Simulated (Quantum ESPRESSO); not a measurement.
# W (Tungsten): vibrational entropy S against temperature, fitted and tested on a withheld row

System: W (Tungsten), 1 W in the cell, space group Im-3m. Cell as run: a = 2.732, b = 2.732, c = 2.732 Å, angles 109.5, 109.5, 109.5°, 1 atoms. From the study “W (Tungsten): phonons and their coupling to the electrons”.

Method: DFT PBEsol, scalar-relativistic, plane waves, PseudoDojo norm-conserving pseudopotentials (Quantum ESPRESSO 7.5). Settings shared by all rows: cutoff 74 Ry, 16×16×16 k-mesh, Marzari-Vanderbilt occupations, smearing width 0.02 Ry, 4×4×4 q-mesh, acoustic sum rule “crystal”, DOS mesh 20×20×20. These are harmonic frequencies at zero temperature: anharmonic shifts and linewidths and thermal expansion are left out. Spin-orbit coupling is left out, which can matter for the heavy elements here.

Harmonic thermodynamic functions per atom, summed over the density of states scaled to three modes an atom; melting is ignored.

The table, with one value held back:

| temperature (K) | vibrational entropy S (J/mol-atom/K) |
| --- | --- |
| 0 | 0.00 |
| 50 | 2.04 |
| 100 | 9.72 |
| 200 | 23.34 |
| 300 | 32.68 |
| 400 | 39.58 |
| 500 | 45.01 |
| 600 | ? |
| 700 | 53.29 |
| 800 | 56.60 |
| 900 | 59.51 |
| 1000 | 62.13 |

**Question.** Choose a law, fit it, and give the withheld vibrational entropy S (temperature = 600 K).

**Law.** At high temperature the harmonic entropy is S = 3R [ln(T/θ₀) + 1] + b/T², with kθ₀ the geometric mean of ħω, so S − 3R ln T is a straight line in 1/T² (3R = 24.943 J/(mol K), T in K). Only rows from 300 K up are used. In symbols, S − 3R ln T = c0 + c1 (10⁴/T²), with vibrational entropy S in J/mol-atom/K.

**Fit.** Least squares on 7 rows: the means are 0.0388556 for 10⁴/T² and -110.008 for S − 3R ln T; the sums about the means are Sxx = 0.00819644 and Sxy = 0.0473148. So c1 = Sxy/Sxx = 5.7726 and c0 = -110.008 − c1 × 0.0388556 = -110.232.

| temperature (K) | 10⁴/T² | S − 3R ln T | computed | fit | computed − fit |
| --- | --- | --- | --- | --- | --- |
| 300 | 0.11111 | -109.5917 | 32.68 | 32.681 | -0.001 |
| 400 | 0.0625 | -109.8675 | 39.58 | 39.576 | 0.004 |
| 500 | 0.04 | -110.0035 | 45.01 | 45.012 | -0.002 |
| 700 | 0.020408 | -110.1162 | 53.29 | 53.292 | -0.002 |
| 800 | 0.015625 | -110.1369 | 56.60 | 56.595 | 0.005 |
| 900 | 0.012346 | -110.1649 | 59.51 | 59.514 | -0.004 |
| 1000 | 0.01 | -110.1729 | 62.13 | 62.129 | 0.001 |

The intercept is 3R (1 − ln θ₀), so θ₀ = exp(1 − c0/3R) = 226 K, or 157 cm⁻¹.

**Prediction.** At temperature = 600 K, 10⁴/T² = 0.027778, the fit gives S − 3R ln T = -110.0716, so the law predicts 49.490 J/mol-atom/K. The computed value is 49.49 J/mol-atom/K, within one unit of its last digit of the prediction. The row lies between fitted rows, so this is an interpolation.

Measured cost of this study's runs, whether or not they are used above (PBEsol, W, 1 atom, k-mesh 16×16×16, cutoff 74 Ry, q-mesh 4×4×4), on shared hosts:

| program | run | hardware | wall time |
| --- | --- | --- | --- |
| Quantum ESPRESSO's ph.x | phonons by linear response | 4 MPI ranks of Arm Neoverse V2 | 41 min |
| Quantum ESPRESSO's matdyn.x | phonon density of states, Eliashberg function | 1 thread of Arm Neoverse V2 | 31 s |

Each time is that of one step. Some steps read the files of earlier runs, which need not all be listed here.

[Hosts, paths, dates, database ids (printed as entryN), source tags and the programs' standing remarks are cut or masked in the printed files.]
